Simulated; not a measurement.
**Charge state −1 of Mo_Al in AlN (P6_3mc)**

One charge state (−1) of a substitutional impurity in AlN (P6_3mc), run in a cell of 72 host atoms with 1 Al taken out and 1 Mo put in.

Calculated with an electronic-structure code; plane-wave PAW DFT, r2SCAN; relaxation and single points of a defect supercell at fixed charge in a uniform background.

## Step 1: The starting structure

The cell holds 72 atoms: 35 Al, 36 N and 1 Mo. Its edges and angles: a = 9.320 Å, b = 9.320 Å, c = 9.956 Å, α = 90.0°, β = 90.0°, γ = 120.0°. It derives from AlN (space group P6_3mc). Nearest the centre at fractional (0.444, 0.556, 0.500): Mo34 at 0.00 Å, N11 at 1.89 Å, N43 at 1.89 Å, N35 at 1.89 Å, N40 at 1.90 Å, Al9 at 3.07 Å, Al13 at 3.07 Å, Al41 at 3.07 Å. The cell carries charge −1.

As a file:

```xyz
72
Lattice="9.3196 0.0000 0.0000 -4.6598 8.0710 0.0000 0.0000 0.0000 9.9565" Properties=species:S:1:pos:R:3 pbc="T T T"
Al    1.5533    0.8968    2.4852
Al    0.0000    1.7936    4.9743
N     1.5533    0.8968    4.3848
N     0.0000    1.7936    1.8957
Al    1.5533    0.8968    7.4634
Al    0.0000    1.7936    9.9525
N     1.5533    0.8968    9.3631
N     0.0000    1.7936    6.8739
Al    0.0000    3.5871    2.4852
Al   -1.5533    4.4839    4.9743
N     0.0000    3.5871    4.3848
N    -1.5533    4.4839    1.8957
Al    0.0000    3.5871    7.4634
Al   -1.5533    4.4839    9.9525
N     0.0000    3.5871    9.3631
N    -1.5533    4.4839    6.8739
Al   -1.5533    6.2774    2.4852
Al   -3.1065    7.1742    4.9743
N    -1.5533    6.2774    4.3848
N    -3.1065    7.1742    1.8957
Al   -1.5533    6.2774    7.4634
Al   -3.1065    7.1742    9.9525
N    -1.5533    6.2774    9.3631
N    -3.1065    7.1742    6.8739
Al    4.6598    0.8968    2.4852
Al    3.1065    1.7936    4.9743
N     4.6598    0.8968    4.3848
N     3.1065    1.7936    1.8957
Al    4.6598    0.8968    7.4634
Al    3.1065    1.7936    9.9525
N     4.6598    0.8968    9.3631
N     3.1065    1.7936    6.8739
Al    3.1065    3.5871    2.4852
Mo    1.5533    4.4839    4.9743
N     3.1065    3.5871    4.3848
N     1.5533    4.4839    1.8957
Al    3.1065    3.5871    7.4634
Al    1.5533    4.4839    9.9525
N     3.1065    3.5871    9.3631
N     1.5533    4.4839    6.8739
Al    1.5533    6.2774    2.4852
Al    0.0000    7.1742    4.9743
N     1.5533    6.2774    4.3848
N     0.0000    7.1742    1.8957
Al    1.5533    6.2774    7.4634
Al    0.0000    7.1742    9.9525
N     1.5533    6.2774    9.3631
N     0.0000    7.1742    6.8739
Al    7.7663    0.8968    2.4852
Al    6.2130    1.7936    4.9743
N     7.7663    0.8968    4.3848
N     6.2130    1.7936    1.8957
Al    7.7663    0.8968    7.4634
Al    6.2130    1.7936    9.9525
N     7.7663    0.8968    9.3631
N     6.2130    1.7936    6.8739
Al    6.2130    3.5871    2.4852
Al    4.6598    4.4839    4.9743
N     6.2130    3.5871    4.3848
N     4.6598    4.4839    1.8957
Al    6.2130    3.5871    7.4634
Al    4.6598    4.4839    9.9525
N     6.2130    3.5871    9.3631
N     4.6598    4.4839    6.8739
Al    4.6598    6.2774    2.4852
Al    3.1065    7.1742    4.9743
N     4.6598    6.2774    4.3848
N     3.1065    7.1742    1.8957
Al    4.6598    6.2774    7.4634
Al    3.1065    7.1742    9.9525
N     4.6598    6.2774    9.3631
N     3.1065    7.1742    6.8739
```

Screening for the image-charge correction: ε∞ = (4.49, 4.49, 4.72), ε0 = (8.15, 8.15, 9.65), computed on the host (DFPT, PBEsol, on the r2SCAN cell), and a cell off the functional's own equilibrium shifts the ionic part.

The cell's shortest repeat is 9.3 Å.

The total moment is held at 2 μB.

## Step 2: Relaxing the atoms, r2SCAN

Each atom starts 0.05 Å or so off its site in a random direction: a symmetric start keeps its symmetry, and would miss off-centre moves and Jahn–Teller distortions. Forces are taken at one point at (¼, ¼, ¼). The cell holds 1 electron more than the neutral one, with a uniform background that keeps it neutral on the whole. The moment is locked at 2 μB to get this spin state; other moments, where tried, are runs of their own.

qm1_M2.relax/input.yaml reads:

```yaml
crystal:
  lattice:
    - [9.31956554, 9.0e-08, 0.0]
    - [-4.65978284, 8.07098046, 0.0]
    - [0.0, 0.0, 9.95647772]
  atoms:
    - { symbol: Al, position: [0.22222222, 0.11111111, 0.24960167] }
    - { symbol: Al, position: [0.11111111, 0.22222222, 0.49960167] }
    - { symbol: "N", position: [0.22222222, 0.11111111, 0.44039833] }
    - { symbol: "N", position: [0.11111111, 0.22222222, 0.19039833] }
    - { symbol: Al, position: [0.22222222, 0.11111111, 0.74960167] }
    - { symbol: Al, position: [0.11111111, 0.22222222, 0.99960167] }
    - { symbol: "N", position: [0.22222222, 0.11111111, 0.94039833] }
    - { symbol: "N", position: [0.11111111, 0.22222222, 0.69039833] }
    - { symbol: Al, position: [0.22222222, 0.44444444, 0.24960167] }
    - { symbol: Al, position: [0.11111111, 0.55555556, 0.49960167] }
    - { symbol: "N", position: [0.22222222, 0.44444444, 0.44039833] }
    - { symbol: "N", position: [0.11111111, 0.55555556, 0.19039833] }
    - { symbol: Al, position: [0.22222222, 0.44444444, 0.74960167] }
    - { symbol: Al, position: [0.11111111, 0.55555556, 0.99960167] }
    - { symbol: "N", position: [0.22222222, 0.44444444, 0.94039833] }
    - { symbol: "N", position: [0.11111111, 0.55555556, 0.69039833] }
    - { symbol: Al, position: [0.22222222, 0.77777778, 0.24960167] }
    - { symbol: Al, position: [0.11111111, 0.88888889, 0.49960167] }
    - { symbol: "N", position: [0.22222222, 0.77777778, 0.44039833] }
    - { symbol: "N", position: [0.11111111, 0.88888889, 0.19039833] }
    - { symbol: Al, position: [0.22222222, 0.77777778, 0.74960167] }
    - { symbol: Al, position: [0.11111111, 0.88888889, 0.99960167] }
    - { symbol: "N", position: [0.22222222, 0.77777778, 0.94039833] }
    - { symbol: "N", position: [0.11111111, 0.88888889, 0.69039833] }
    - { symbol: Al, position: [0.55555556, 0.11111111, 0.24960167] }
    - { symbol: Al, position: [0.44444444, 0.22222222, 0.49960167] }
    - { symbol: "N", position: [0.55555556, 0.11111111, 0.44039833] }
    - { symbol: "N", position: [0.44444444, 0.22222222, 0.19039833] }
    - { symbol: Al, position: [0.55555556, 0.11111111, 0.74960167] }
    - { symbol: Al, position: [0.44444444, 0.22222222, 0.99960167] }
    - { symbol: "N", position: [0.55555556, 0.11111111, 0.94039833] }
    - { symbol: "N", position: [0.44444444, 0.22222222, 0.69039833] }
    - { symbol: Al, position: [0.55555556, 0.44444444, 0.24960167] }
    - { symbol: Mo, position: [0.44444444, 0.55555556, 0.49960167], spin: 2.0 }
    - { symbol: "N", position: [0.55555556, 0.44444444, 0.44039833] }
    - { symbol: "N", position: [0.44444444, 0.55555556, 0.19039833] }
    - { symbol: Al, position: [0.55555556, 0.44444444, 0.74960167] }
    - { symbol: Al, position: [0.44444444, 0.55555556, 0.99960167] }
    - { symbol: "N", position: [0.55555556, 0.44444444, 0.94039833] }
    - { symbol: "N", position: [0.44444444, 0.55555556, 0.69039833] }
    - { symbol: Al, position: [0.55555556, 0.77777778, 0.24960167] }
    - { symbol: Al, position: [0.44444444, 0.88888889, 0.49960167] }
    - { symbol: "N", position: [0.55555556, 0.77777778, 0.44039833] }
    - { symbol: "N", position: [0.44444444, 0.88888889, 0.19039833] }
    - { symbol: Al, position: [0.55555556, 0.77777778, 0.74960167] }
    - { symbol: Al, position: [0.44444444, 0.88888889, 0.99960167] }
    - { symbol: "N", position: [0.55555556, 0.77777778, 0.94039833] }
    - { symbol: "N", position: [0.44444444, 0.88888889, 0.69039833] }
    - { symbol: Al, position: [0.88888889, 0.11111111, 0.24960167] }
    - { symbol: Al, position: [0.77777778, 0.22222222, 0.49960167] }
    - { symbol: "N", position: [0.88888889, 0.11111111, 0.44039833] }
    - { symbol: "N", position: [0.77777778, 0.22222222, 0.19039833] }
    - { symbol: Al, position: [0.88888889, 0.11111111, 0.74960167] }
    - { symbol: Al, position: [0.77777778, 0.22222222, 0.99960167] }
    - { symbol: "N", position: [0.88888889, 0.11111111, 0.94039833] }
    - { symbol: "N", position: [0.77777778, 0.22222222, 0.69039833] }
    - { symbol: Al, position: [0.88888889, 0.44444444, 0.24960167] }
    - { symbol: Al, position: [0.77777778, 0.55555556, 0.49960167] }
    - { symbol: "N", position: [0.88888889, 0.44444444, 0.44039833] }
    - { symbol: "N", position: [0.77777778, 0.55555556, 0.19039833] }
    - { symbol: Al, position: [0.88888889, 0.44444444, 0.74960167] }
    - { symbol: Al, position: [0.77777778, 0.55555556, 0.99960167] }
    - { symbol: "N", position: [0.88888889, 0.44444444, 0.94039833] }
    - { symbol: "N", position: [0.77777778, 0.55555556, 0.69039833] }
    - { symbol: Al, position: [0.88888889, 0.77777778, 0.24960167] }
    - { symbol: Al, position: [0.77777778, 0.88888889, 0.49960167] }
    - { symbol: "N", position: [0.88888889, 0.77777778, 0.44039833] }
    - { symbol: "N", position: [0.77777778, 0.88888889, 0.19039833] }
    - { symbol: Al, position: [0.88888889, 0.77777778, 0.74960167] }
    - { symbol: Al, position: [0.77777778, 0.88888889, 0.99960167] }
    - { symbol: "N", position: [0.88888889, 0.77777778, 0.94039833] }
    - { symbol: "N", position: [0.77777778, 0.88888889, 0.69039833] }
  host:
    repeats: [3, 3, 2]
    atoms:
      - { symbol: Al, position: [0.66666667, 0.33333333, 0.49920333] }
      - { symbol: Al, position: [0.33333333, 0.66666667, 0.99920333] }
      - { symbol: "N", position: [0.66666667, 0.33333333, 0.88079667] }
      - { symbol: "N", position: [0.33333333, 0.66666667, 0.38079667] }
total_charge: -1
basis:
  ecutwfc: 500
  xc_grid: 2
hamiltonian:
  xc: r2scan
  pseudopotentials: { kind: paw, paw: { folder: soft_1 } }
kpoints:
  mp_grid: { grid: [1, 1, 1], shift: [0.25, 0.25, 0.25] }
magnetization:
  spin_polarized: true
  initial_magnetization: 2
  spin_locking: { lock_magnetization: hard }
scf:
  occupations: { method: fixed }
  max_iter: 60
output:
  forces: true
  charged_corrections:
    epsilon: [4.49, 4.49, 4.72]
    static_epsilon: [8.15, 8.15, 9.65]
    defect_position: [0.444444, 0.555556, 0.499602]
relax:
  f_tol: 0.02
  max_steps: 80
  random_displacement: { amplitude: 0.05, seed: 2640 }
checkpoint:
  write: "../qm1_M2.relax.run"
  compress: false
  write_wavefunctions: true
  write_every: 100000
```

Started as:

```bash
> dft run input.yaml --threads 4 --pin off --max-ram 15073MiB --backend cpu --events-out ev --progress --plain --runs-dir out
```

Numbers of over 12 decimals in the logs are rounded to 6 here.

Output:

```text
[... repeated set-up lines and file paths are left out, and long positions are rounded to six places ...]
Warning: This run holds its total moment fixed (magnetization.spin_locking.lock_magnetization: hard) and mixes its density by anderson or broyden (scf.mixing.algorithm, typed or taken by auto). [...]
Engine: dft, aarch64-unknown-linux-gnu
Pseudopotentials: kind: paw
Pseudopotential: Al, paw, valence charge 3, recommended cutoff 500 eV (meta_gga), soft_1/Al.paw
Pseudopotential: N, paw, valence charge 5, recommended cutoff 500 eV (meta_gga), soft_1/N.paw
Pseudopotential: Mo, paw, valence charge 14, recommended cutoff 500 eV (meta_gga), soft_1/Mo.paw
Functional definition: r2SCAN
  parameter k0 = 0.174
  parameter k1 = 0.065
  parameter a1 = 4.9479
  exchange = r2scan_x(k0 = k0, k1 = k1, a1 = a1)
  correlation = r2scan_c
Crystal: 72 atoms, lattice volume = 748.907 Å³
Basis set: ecut = 500 eV, 18913 PW (Γ), exchange–correlation on 144×144×150 points (8 copies of the dense FFT grid, shifted against one another)
Bands: 223, of which v1, the nominal top of the filled ones, is band 150 counted from 1 (149 counted from 0)
Symmetry: 1 space group operations
k-points: 1
Non-local potential: Al, projectors of the file, l = 0: 2, l = 1: 2, l = 2: 1
Non-local potential: N, projectors of the file, l = 0: 2, l = 1: 2, l = 2: 1
Non-local potential: Mo, projectors of the file, l = 0: 3, l = 1: 2, l = 2: 2, l = 3: 1
PAW form: soft (Blöchl's): semilocal exchange-correlation on the pseudo side does not see the compensation charge
PAW frozen core: Al, regenerated for the run's functional (the file was generated under x = pbe(κ = 0.804, μ = 0.219515), c = pbe(β = 0.066725))
PAW frozen core: N, regenerated for the run's functional (the file was generated under x = pbe(κ = 0.804, μ = 0.219515), c = pbe(β = 0.066725))
PAW frozen core: Mo, regenerated for the run's functional (the file was generated under x = pbe(κ = 0.804, μ = 0.219515), c = pbe(β = 0.066725))
PAW one-centre angular grid: Al, 302 points (default); XC on 160 Gauss nodes
PAW one-centre angular grid: N, 302 points (default); XC on 160 Gauss nodes
PAW one-centre angular grid: Mo, 590 points (default); XC on 160 Gauss nodes
Initial density: superposition of atomic densities (chi_scale 0.1, normalization cell, long waves kept (reshape's long-wave potential 0.05 eV rms))
Starting moments: Σ|m| = 2 μB on 1 of 72 sites
Initial wavefunctions: pseudopotential atomic-orbital guess
Functional: x = r2scan, c = r2scan; τ floored in thin density (d = 2e-4 eV/Å³)
SCF iter   1: F=—  HF=-37866.093653 eV  |F-HF|=—  |Δ(HF+E_count)|=         —  Δρ=6.83e-2 (↑6.83e-2 ↓6.70e-2)  dr2=1.69e2  dr2_τ=4.96e0  dr2_m=5.20e-1  M=2.000 μB ∫|m|=2.336 μB  β_m=1.20  ethr=3.10e-3  ⟨swp⟩=5.0  Hψ=1600  notcnv=0  defer=134
preconditioner: auto → Resta (q_TF=auto, 2.342 Å⁻¹)  ε∞=3.4  [insulator: Δε(μ)=0.229 eV  Ē_g=15.001 eV  n_scr=162 (ndim 8)  ℏωp=23.2 eV  f_vac=0.000  ε∞_Penn≈3.4]
spin=Collinear: Resta preconditioning applied to the charge; magnetization (m = ρ↑ − ρ↓) channel mixes plain (no charge-response kernel on spin).
SCF iter   2: F=—  HF=-37834.693463 eV  |F-HF|=—  |Δ(HF+E_count)|=    3.14e1  Δρ=3.44e-2 (↑3.44e-2 ↓3.42e-2)  dr2=4.31e1  dr2_τ=5.00e-1  dr2_m=7.80e-2  M=2.000 μB ∫|m|=2.250 μB  β_m=1.20  ethr=3.10e-3  ⟨swp⟩=3.0  Hψ=777  notcnv=0  defer=140  κ⁻¹=1.0e0(r=1)
SCF iter   3: F=—  HF=-37830.776730 eV  |F-HF|=—  |Δ(HF+E_count)|=    3.92e0  Δρ=1.90e-2 (↑1.87e-2 ↓1.90e-2)  dr2=8.41e0  dr2_τ=8.25e-2  dr2_m=3.05e-2  M=2.000 μB ∫|m|=2.344 μB  β_m=1.20  ethr=3.10e-3  ⟨swp⟩=3.0  Hψ=776  notcnv=0  defer=138  κ⁻¹=1.2e-1(r=2)
SCF iter   4: F=—  HF=-37831.656853 eV  |F-HF|=—  |Δ(HF+E_count)|=   8.80e-1  Δρ=1.21e-2 (↑1.21e-2 ↓1.20e-2)  dr2=2.21e0  dr2_τ=3.18e-2  dr2_m=2.08e-3  M=2.000 μB ∫|m|=2.371 μB  β_m=1.20  ethr=2.80e-3  ⟨swp⟩=3.0  Hψ=665  notcnv=0  defer=139  κ⁻¹=7.5e-3(r=3)
SCF iter   5: F=—  HF=-37831.852928 eV  |F-HF|=—  |Δ(HF+E_count)|=   1.96e-1  Δρ=4.27e-3 (↑4.16e-3 ↓4.27e-3)  dr2=2.73e-1  dr2_τ=6.12e-3  dr2_m=1.87e-3  M=2.000 μB ∫|m|=2.385 μB  β_m=1.20  ethr=7.35e-4  ⟨swp⟩=2.0  Hψ=320  notcnv=0  defer=141  κ⁻¹=2.5e-3(r=4)
SCF iter   6: F=—  HF=-37831.901044 eV  |F-HF|=—  |Δ(HF+E_count)|=   4.81e-2  Δρ=1.02e-3 (↑1.02e-3 ↓9.92e-4)  dr2=1.82e-2  dr2_τ=3.15e-4  dr2_m=3.48e-4  M=2.000 μB ∫|m|=2.364 μB  β_m=1.20  ethr=9.09e-5  ⟨swp⟩=2.0  Hψ=687  notcnv=0  defer=142  κ⁻¹=1.5e-4(r=5)
SCF iter   7: F=—  HF=-37831.904689 eV  |F-HF|=—  |Δ(HF+E_count)|=   3.64e-3  Δρ=6.62e-4 (↑6.48e-4 ↓6.62e-4)  dr2=6.75e-3  dr2_τ=1.28e-4  dr2_m=6.46e-5  M=2.000 μB ∫|m|=2.356 μB  β_m=1.20  ethr=6.06e-6  ⟨swp⟩=2.5  Hψ=693  notcnv=0  defer=142  κ⁻¹=4.4e-5(r=6)
SCF iter   8: F=—  HF=-37831.905618 eV  |F-HF|=—  |Δ(HF+E_count)|=   9.29e-4  Δρ=3.27e-4 (↑2.91e-4 ↓3.27e-4)  dr2=1.66e-3  dr2_τ=2.18e-5  dr2_m=2.81e-5  M=2.000 μB ∫|m|=2.358 μB  β_m=1.20  ethr=2.25e-6  ⟨swp⟩=2.0  Hψ=683  notcnv=0  defer=142  κ⁻¹=8.0e-6(r=7)
SCF iter   9: F=—  HF=-37831.906178 eV  |F-HF|=—  |Δ(HF+E_count)|=   5.60e-4  Δρ=1.33e-4 (↑1.33e-4 ↓1.27e-4)  dr2=3.91e-4  dr2_τ=3.13e-6  dr2_m=5.98e-6  M=2.000 μB ∫|m|=2.363 μB  β_m=1.20  ethr=5.55e-7  ⟨swp⟩=2.5  Hψ=618  notcnv=0  defer=142  κ⁻¹=1.3e-6(r=8)
[...]
relax step  11: F+E_penalty+E_count = -37836.55440659 eV  Δ(F+E_penalty+E_count) = -1.310e-4 eV  max|allowed force component| = 1.397e-2 eV/Å  Δτ_max = 0.0026 Å  (7 SCF iters, accepted)
NSCF: frozen V_eff on 1 k-points
the band table was solved once a step of the walk had ended and its energy, with any forces and stress, was formed, with the checks that follow a solve (2399 applications of the Hamiltonian). They found nothing against the state; [...]
iter 1 solved again at ethr=8.61e-12 eV; its pass at ethr=3.10e-3 eV (dr2=2.58e-8 eV) is discarded
SCF iter   1: F=—  HF=-37836.554407 eV  |F-HF|=—  |Δ(HF+E_count)|=         —  Δρ=1.34e-6 (↑1.16e-6 ↓1.34e-6)  dr2=2.58e-8  dr2_τ=3.90e-10  dr2_m=7.16e-10  M=2.000 μB ∫|m|=3.130 μB  β_m=1.20  ethr=8.61e-12  ⟨swp⟩=1.0  Hψ=1242  notcnv=0
SCF iter   2: F=-37836.554407 eV  HF=-37836.554407 eV  |F-HF|=1.21e-8  |Δ(HF+E_count)|=   1.19e-8  Δρ=1.01e-6 (↑8.52e-7 ↓1.01e-6)  dr2=1.51e-8  dr2_τ=1.71e-10  dr2_m=2.01e-10  M=2.000 μB ∫|m|=3.130 μB  ethr=8.59e-12  ⟨swp⟩=3.0  Hψ=1053  notcnv=0
SCF 12 converged in 2 iterations: F = -37836.554407 eV  dr2 = 1.51e-8
NSCF: frozen V_eff on 1 k-points
the band table was solved once a step of the walk had ended and its energy, with any forces and stress, was formed, with the checks that follow a solve (1582 applications of the Hamiltonian). They found nothing against the state; [...]
SCF converged after 2 iterations
Stability not checked: this state was not tested for a lower state beside it, because the mixer in use, unlike msr1, does not test its closes by its own steps (another_mixer; see scf.mixing.algorithm and scf.lower_state_search)
Magnetization: 2.0000 μB (151.0000 up, 149.0000 down)
Absolute magnetization: 3.1662 μB (∫|ρ↑−ρ↓|, with the PAW one-centre terms)
Spin contamination: 0.9362 ħ² per cell (⟨S²⟩ above its minimum at these occupations)
Per-site moments (μB) at R_I (Å): [(0.000240369, 0.776943), (0.0035056, 0.761947), (0.014755, 0.772172), [... 69 left out ...]
Free energy (F): -37836.554407 eV
Harris-Foulkes:  -37836.554407 eV  (|F-HF|=1.21e-8)
Internal energy: -37836.554407 eV  (E = F + TS)
E sigma→0 (E₀):  -37836.554407 eV
Fermi energy:    10.729250 (↑ 10.566187, ↓ 10.729250) eV
--- Per-component energies (eV) ---
  E_band       = 261.833818
  E_kinetic    = 6103.353708
  E_local      = -9232.708972  (includes V_loc(G=0)·N_el)
  E_nonlocal   = 1717.586873
  E_hartree    = 3476.816625
  E_xc         = -3613.932807
  E_vxc        = -4473.621960  (∫ρ·V_xc dr)
  E_paw        = -24536.747125  (= ΣΔE_a)
  E_vpaw       = -1048.442987  (= ΣTr[D̂ρ^β])
  E_aug_tail   = 0.000341  (compensation charges beyond the density's cutoff)
  E_vtau       = 242.033724  (kinetic-family band-sum trace: ∫τ·v_τ [+ j·A + Jᵃ·Aᵃ] dr)
  E_ewald      = -11747.533732
  E_core_change = -3.389317  (= ΣΔE_core)
  E_smearing   = -0.000000  (= −TS)
  E_closure    = -0.000000  (closes the sum)
  E_deformation_potential = -17.509447  (in the stress; not in F)
  Σ components = -37836.554407   (vs F -37836.554407, Δ=0.00e0)
--- Forces (eV/Å), atoms counted from 1 ---
  atom   1  Al     0.00135440     0.00099613    -0.00181032
  atom   2  Al    -0.00287413     0.00900155    -0.00555817
  [... 6 atoms left out ...]
  atom   9  Al     0.00215124    -0.00118132     0.01156962
  [... 1 atom left out ...]
  atom  11  N      0.00656733    -0.00063083     0.00708450
  [... 1 atom left out ...]
  atom  13  Al    -0.00326142     0.00469857    -0.00251723
  [... 20 atoms left out ...]
  atom  34  Mo    -0.00837113    -0.00712369    -0.00800614
  atom  35  N      0.00219582    -0.00699869     0.00222091
  [... 1 atom left out ...]
  atom  37  Al     0.00095709     0.00531573    -0.00040893
  [... 2 atoms left out ...]
  atom  40  N      0.00144656     0.00128293     0.00034111
  atom  41  Al    -0.00393455     0.00348365    -0.00594207
  [... 1 atom left out ...]
  atom  43  N     -0.00512121     0.00412093     0.00226225
  [... 1 atom left out ...]
  atom  45  Al     0.00139020     0.00125597     0.00601386
  [... 27 atoms left out ...]
  max |Σ_I F_I| component: 1.21e-2 eV/Å
--- Charged-cell corrections in eV (Makov–Payne, q = -1.000 e, ε = [8.150, 8.150, 9.650]) ---
  F (periodic)     = -37836.554407  (uncorrected; the corrections below are reported, never added to it)
  E_corr1          = +0.262777  (monopole, q²α_M/2ε̄L, of the cell on which ε is isotropic)
  F Makov-Payne    = -37836.291629  (F + E_corr1; no measured alignment; for a localised charge, not one spread in a band: unchecked)
  no potential alignment in this run, which stands beside a crystal: run the host's input off dft write-host-input, and read the two finished runs by dft place-levels (neither reads a slab, a wire or a sheet, whose cell leaves a vacuum)
--- Band table (eV) ---
  k-point 0 ↑: bands = ["-53.1294", "-26.9201", "-26.8245", "-26.3310", [... 215 left out ...] "18.0883", "18.1376", "18.2385", "18.3077"]
  k-point 0 ↓: bands = ["-51.8282", "-25.4164", "-25.3112", "-24.9085", [... 215 left out ...] "18.1088", "18.1760", "18.2513", "18.3409"]
--- Relaxed structure (11 steps of the walk, 9 accepted, 0 SCFs on fresh bases) ---
  F+E_penalty+E_count = -37836.55440659 eV   max|allowed force component| = 1.397e-2 eV/Å
  atoms:
    - { symbol: Al, position: [0.221147, 0.110854, 0.249497] }
    - { symbol: Al, position: [0.112801, 0.225048, 0.500585] }
    [... 6 atoms left out ...]
    - { symbol: Al, position: [0.217540, 0.443323, 0.249329] }
    [... 1 atom left out ...]
    - { symbol: N, position: [0.199935, 0.437751, 0.434515] }
    [... 1 atom left out ...]
    - { symbol: Al, position: [0.219966, 0.443470, 0.752142] }
    [... 20 atoms left out ...]
    - { symbol: Mo, position: [0.457425, 0.548126, 0.496720] }
    - { symbol: N, position: [0.570744, 0.427436, 0.426543] }
    [... 1 atom left out ...]
    - { symbol: Al, position: [0.554489, 0.444292, 0.751712] }
    [... 2 atoms left out ...]
    - { symbol: N, position: [0.442494, 0.555641, 0.708578] }
    - { symbol: Al, position: [0.555501, 0.782256, 0.247663] }
    [... 1 atom left out ...]
    - { symbol: N, position: [0.561122, 0.800838, 0.432380] }
    [... 1 atom left out ...]
    - { symbol: Al, position: [0.555668, 0.778547, 0.751996] }
    [... 27 atoms left out ...]
```

It took 6.3 min on 4 threads of Arm Neoverse V1, shared host; peak memory 2.8 GiB.

(Part 1 of 2 ends here.)

[Logs are printed without paths, hosts, clocks, repeated set-up lines and the standing remarks that a program may print on its own settings, such as how far it seeks lower states.]

[Hosts, paths, dates, database ids (printed as entryN), source tags and the programs' standing remarks are cut or masked in the printed files.]

[A defect's name tells the site on which it was built; relaxed atoms can leave that site.]

[For some hosts the program warned that the k-mesh of the response run may be too coarse for force constants and the static dielectric constant; such warnings are not shown here.]
